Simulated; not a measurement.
# CaS (Oldhamite): converging the G0W0 gap, part 2 of 2

Aim: see how the G0W0 gap of CaS (Oldhamite) on PBE moves with empty bands and screening cutoff, and what each rung costs.

G0W0 on PBE, plane waves, PAW; PAW set soft_1. Known limits of the many-body steps: not at the basis limit; coarse k mesh.

So far. Step 4 (295 empty bands, screening to 200 eV): Against the run with 6×6×6 mesh, 137 empty bands, screening to 120 eV, PAW set soft_1 files, the gap moves by +0.11 eV. Step 5 (Changing the k mesh: 4×4×4 mesh, 137 empty bands …): Against the run with 6×6×6 mesh, 137 empty bands, screening to 120 eV, PAW set soft_1 files, the gap moves by −0.03 eV.

The database entry behind the starting cell differs from later determinations by our own check (0.1 to 0.3 % short, probably kX units), so it need not match the best structure at ambient conditions.

## (6) Changing the frequency model: 6×6×6 mesh, 137 empty bands, screening to 120 eV, plasmon pole, PAW set soft_1 files

A plasmon pole stands in for the full frequency dependence of the screening; this run shows what that costs in accuracy.

The input, input.yaml:

```yaml
crystal:
  lattice:
    - [0.0, 2.843, 2.843]
    - [2.843, 0.0, 2.843]
    - [2.843, 2.843, 0.0]
  atoms:
    - { symbol: Ca, position: [0.0, 0.0, 0.0] }
    - { symbol: S, position: [0.5, 0.5, 0.5] }
kpoints:
  mp_grid: { grid: [6, 6, 6] }
hamiltonian:
  xc: pbe
  pseudopotentials: { kind: paw, paw: { folder: soft_1 } }
scf:
  occupations: { method: fixed }
gw:
  n_empty_bands: 137
  ecut_chi: 120
  qp_bands: [v2, c2]
  qp_kpoints: band_edges
  screening: { model: godby_needs }
```

Started as:

```sh
$ dft run input.yaml --threads 24 --pin off --max-ram 82944MiB --backend cuda --events-out ev --progress --plain --runs-dir out --devices 1 --max-vram 78GiB
```

Numbers of over 12 decimals in the logs are rounded to 6 here.

Output:

```text
GPUs: using 1 of 1 available (devices: 1).
[...]
GPU FFT provider: cuFFT
GPU libraries: cuBLAS 13.8.1, cuFFT 12.4.0, cuSOLVER 12.3.2
[...]
Crystal: 2 atoms, lattice volume = 45.958 Å³
Basis set: ecut = 420 eV, 893 PW (Γ)
Bands: 12, of which v1, the nominal top of the filled ones, is band 8 counted from 1 (7 counted from 0)
Symmetry: 48 space group operations
[...]
k-points: 16 of 216
[...]
1    10     10.5855    -6.8477    -4.8974   -13.1628  0.8063    12.0191    12.0031  root
[...]
15     7      4.6238   -17.0991     2.3650   -13.6784  0.7815     3.5593     3.5681  root
    15     8      4.6470   -17.2908     2.3685   -13.8980  0.7790     3.6143     3.6227  root
    15     9      9.7036    -6.6787    -4.3171   -11.9905  0.8104    10.7054    10.6983  root
    15    10     11.9419    -7.9904    -4.9664   -14.4947  0.8054    13.4974    13.4797  root
[key lines of the parts left out:]
SCF converged after 7 iterations
Free energy (F): -2723.262121 eV
Fermi energy:    6.033850 eV
```

It took 4.7 s on 1 × NVIDIA GB200 (shared by 2 runs) with 24 threads of Arm Neoverse V2, shared host; peak memory 1.3 GiB.

This step gave:

```
bands summed                                 : 145
plasmon-pole fit frequency                   : 21.91 eV
RPA ε∞ on this mesh (eigenvalues)            : 4.705, 4.705, 4.705
plane waves in the screening matrix          : 137
G0W0 gap on the mesh                         : 4.056 eV
k of the valence top                         : 0, 0, 0
k of the conduction bottom                   : 0, -0.5, -0.5
starting gap on the mesh                     : 2.350 eV
least direct G0W0 gap on the computed points : 4.980 eV
```

Against the run with 6×6×6 mesh, 137 empty bands, screening to 120 eV, PAW set soft_1 files, the gap moves by −0.02 eV.

## (7) Changing the files: 6×6×6 mesh, 137 empty bands, screening to 120 eV, hard PAW files

Other atomic data (hard PAW) test the pseudisation: the cutoff goes from 420 to 520 eV, with the same valence electrons.

This step: G0W0 on PBE, plane waves, PAW.

input.yaml, the sections that differ from step 6:

```yaml
hamiltonian:
  xc: pbe
  pseudopotentials: { kind: paw, source: dft }
gw:
  n_empty_bands: 137
  ecut_chi: 120
  qp_bands: [v2, c2]
  qp_kpoints: band_edges
  screening: { model: contour_deformation }
# crystal, kpoints, scf: as in step 6
```

Output:

```text
GPUs: using 1 of 1 available (devices: 1).
[...]
GPU FFT provider: cuFFT
GPU libraries: cuBLAS 13.8.1, cuFFT 12.4.0, cuSOLVER 12.3.2
[...]
Crystal: 2 atoms, lattice volume = 45.958 Å³
Basis set: ecut = 520 eV, 1243 PW (Γ)
Bands: 12, of which v1, the nominal top of the filled ones, is band 8 counted from 1 (7 counted from 0)
Symmetry: 48 space group operations
[...]
k-points: 16 of 216
[...]
1    10     10.6031    -6.8472    -5.0373   -13.1629  0.7817    11.9105    11.8816  root
[...]
15     7      4.6399   -17.0942     2.3954   -13.6736  0.7563     3.5955     3.6147  root
    15     8      4.6632   -17.2898     2.3966   -13.8969  0.7534     3.6485     3.6669  root
    15     9      9.7208    -6.6812    -4.3959   -11.9936  0.7913    10.6493    10.6373  root
    15    10     11.9596    -7.9860    -5.1253   -14.4890  0.7794    13.3712    13.3373  root
[key lines of the parts left out:]
SCF converged after 7 iterations
Free energy (F): -2723.223101 eV
Fermi energy:    6.049285 eV
```

Elapsed: 4.2 s, on 1 × NVIDIA GB200 (shared by 2 runs) with 24 threads; peak memory 1.2 GiB.

This step gave:

| Item | Value |
| --- | --- |
| bands summed | 145 |
| RPA ε∞ on this mesh (eigenvalues) | 4.703, 4.703, 4.703 |
| plane waves in the screening matrix | 137 |
| G0W0 gap on the mesh | 4.019 eV |
| k of the valence top | 0, 0, 0 |
| k of the conduction bottom | 0, -0.5, -0.5 |
| starting gap on the mesh | 2.352 eV |
| least direct G0W0 gap on the computed points | 4.924 eV |

Against the run with 6×6×6 mesh, 137 empty bands, screening to 120 eV, PAW set soft_1 files, the gap moves by −0.06 eV.

## (8) The runs together

Times are wall times on 1 × NVIDIA GB200 (shared by 2 runs) with 24 threads of Arm Neoverse V2, shared host, good to a factor of about two.

```
 mesh           files            frequency  bands summed  cutoff (eV)  start (eV)  G0W0 (eV)   time  host memory (GiB)
6×6×6  PAW set soft_1  contour deformation            56           60       2.350      3.882  3.6 s                1.1
6×6×6  PAW set soft_1  contour deformation           145          120       2.350      4.077  4.2 s                1.2
6×6×6  PAW set soft_1  contour deformation           303          200       2.350      4.186  5.8 s                1.3
4×4×4  PAW set soft_1  contour deformation           145          120       2.342      4.052    2 s                1.2
6×6×6  PAW set soft_1         plasmon pole           145          120       2.350      4.056  4.7 s                1.3
6×6×6        hard PAW  contour deformation           145          120       2.352      4.019  4.2 s                1.2
```

How the two edges are built up, in eV (the quasiparticle level is the starting level plus Σx plus Σc less Vxc):

```
      run               edge  start      Σx     Σc     Vxc     Z    QP
 56 bands        valence top   6.03  -18.07   2.34  -15.18  0.77  5.48
 56 bands  conduction bottom   8.38   -5.73  -3.79  -10.50  0.81  9.36
145 bands        valence top   6.03  -18.07   1.97  -15.18  0.77  5.12
145 bands  conduction bottom   8.38   -5.73  -3.96  -10.50  0.81  9.19
303 bands        valence top   6.03  -18.07   1.79  -15.18  0.77  4.94
303 bands  conduction bottom   8.38   -5.73  -4.04  -10.50  0.80  9.12
```

## (9) What came out

```json
{
  "56 bands, 60 eV": "3.882 eV",
  "145 bands, 120 eV": "4.077 eV",
  "303 bands, 200 eV": "4.186 eV",
  "estimated limit in bands and cutoff": "4.29 eV",
  "mesh and start": "6×6×6, PBE"
}
```

**Reading.** A line in one over the bands through the two highest rungs gives 4.29 eV, +0.10 eV from the top rung; the pair below gives 4.20 eV, so the estimate is still climbing. The rungs stand 0.40 eV (56 bands), 0.21 eV (145 bands) and 0.10 eV (303 bands) from it. From 56 to 303 bands the gap moves by +0.30 eV. Σc changes by −0.54 eV at the valence top and −0.24 eV at the conduction bottom, so the valence edge carries most of the change. On the 4×4×4 mesh in place of 6×6×6 the gap differs by −0.03 eV, of which −0.01 eV is already in the start. The plasmon-pole model gives −0.02 eV against contour deformation, 1 % of the correction, and saved no time in this program. Hard PAW files move the gap by −0.06 eV at equal bands and cutoff, +0.002 eV of it in the start. The cheapest rung within 0.1 eV of this estimate is that with 303 bands (5.8 s).

[Paths, hosts, dates, memory and timing lines, banners, echoed tables and standing remarks are left out of the program output.]

[Logs are printed without paths, hosts, clocks, repeated set-up lines and the standing remarks that a program may print on its own settings, such as how far it seeks lower states.]

[Runs of the session that timed out or met a known fault of the program may be left out.]

[Cells called generated may have been cut or substituted from an entry of the Crystallography Open Database or the Materials Project.]

[Hosts, paths, dates, database ids (printed as entryN), source tags and the programs' standing remarks are cut or masked in the printed files.]
